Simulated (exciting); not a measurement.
Two BSE runs for the Tl L₃ edge of TlF, space group P4/nmm. Run A: exciting, all-electron LAPW+lo, LDA, exchange and screened direct term (singlet BSE), 4×4×2 shifted k points, 31 conduction bands, |G+q| up to 3 bohr⁻¹ (2 in the exchange term), full RPA screening with nempty = 59, Lorentzian half width 2.83 eV. Run B has a fault in its input.

Energy from the Kohn–Sham onset, core level to the lowest empty state found on the meshes used; one zero for both, scaled to A's maximum:

```csv
E (eV),A,B
-11.5,0.04,0.00
-11.0,0.04,0.00
-10.5,0.05,0.01
-10.0,0.05,0.01
-9.5,0.05,0.01
-9.0,0.05,0.01
-8.5,0.06,0.01
-8.0,0.06,0.01
-7.5,0.07,0.01
-7.0,0.07,0.01
-6.5,0.08,0.01
-6.0,0.08,0.01
-5.5,0.09,0.02
-5.0,0.10,0.02
-4.5,0.11,0.02
-4.0,0.12,0.02
-3.5,0.13,0.03
-3.0,0.15,0.03
-2.5,0.17,0.04
-2.0,0.19,0.05
-1.5,0.21,0.05
-1.0,0.23,0.06
-0.5,0.26,0.06
0.0,0.28,0.07
0.5,0.30,0.07
1.0,0.32,0.07
1.5,0.35,0.07
2.0,0.37,0.06
2.5,0.40,0.06
3.0,0.43,0.05
3.5,0.46,0.05
4.0,0.50,0.04
4.5,0.54,0.03
5.0,0.60,0.03
5.5,0.66,0.02
6.0,0.73,0.02
6.5,0.80,0.02
7.0,0.86,0.02
7.5,0.90,0.01
8.0,0.94,0.01
8.5,0.96,0.01
9.0,0.98,0.01
9.5,0.99,0.01
10.0,1.00,0.01
10.5,1.00,0.01
11.0,1.00,0.01
11.5,0.99,0.01
12.0,0.97,0.01
12.5,0.95,0.00
13.0,0.93,0.00
13.5,0.91,0.00
14.0,0.88,0.00
14.5,0.86,0.00
15.0,0.83,0.00
15.5,0.81,0.00
16.0,0.79,0.00
16.5,0.77,0.00
17.0,0.76,0.00
17.5,0.75,0.00
18.0,0.74,0.00
18.5,0.73,0.00
19.0,0.72,0.00
19.5,0.70,0.00
20.0,0.67,0.00
20.5,0.65,0.00
```

Question: What most likely went wrong in run B?

Far too few conduction bands in the BSE (conduction bands from 31 to 3). The spectrum differs from run A by 98 % r.m.s. The highest maximum lies at 0.5 eV (0.07), against 10.5 eV (1.00). The first bright state moves from -1.29 to -0.98 eV. Transitions to the missing bands are absent and can't mix into the lines that are left. Other settings could leave a like mark; this is the change that was made.

Wall times in the study that this comes from, which may hold more runs than are used here (exciting, LDA, LAPW, TlF, 4 atoms), all on 2 MPI ranks of Arm Neoverse V1, shared host:

| run | k-mesh | empty bands | runs | wall time |
| --- | --- | --- | --- | --- |
| SCF | 4×4×3 | – | 2 | 38 to 45 s each |
| core-level BSE | 4×4×2 | 31 | 1 | 25 min |
| core-level BSE, from stored matrix elements (altered settings) | 4×4×2 | 3 | 1 | 4.1 min |

Each time is that of one step. Some steps read the files of earlier runs, which need not all be listed here.

[Banner, clock and machine lines of the logs are left out without a mark of their own.]

[Logs are printed without paths, hosts, clocks, repeated set-up lines and the standing remarks that a program may print on its own settings, such as how far it seeks lower states.]

[Hosts, paths, dates, database ids (printed as entryN), source tags and the programs' standing remarks are cut or masked in the printed files.]
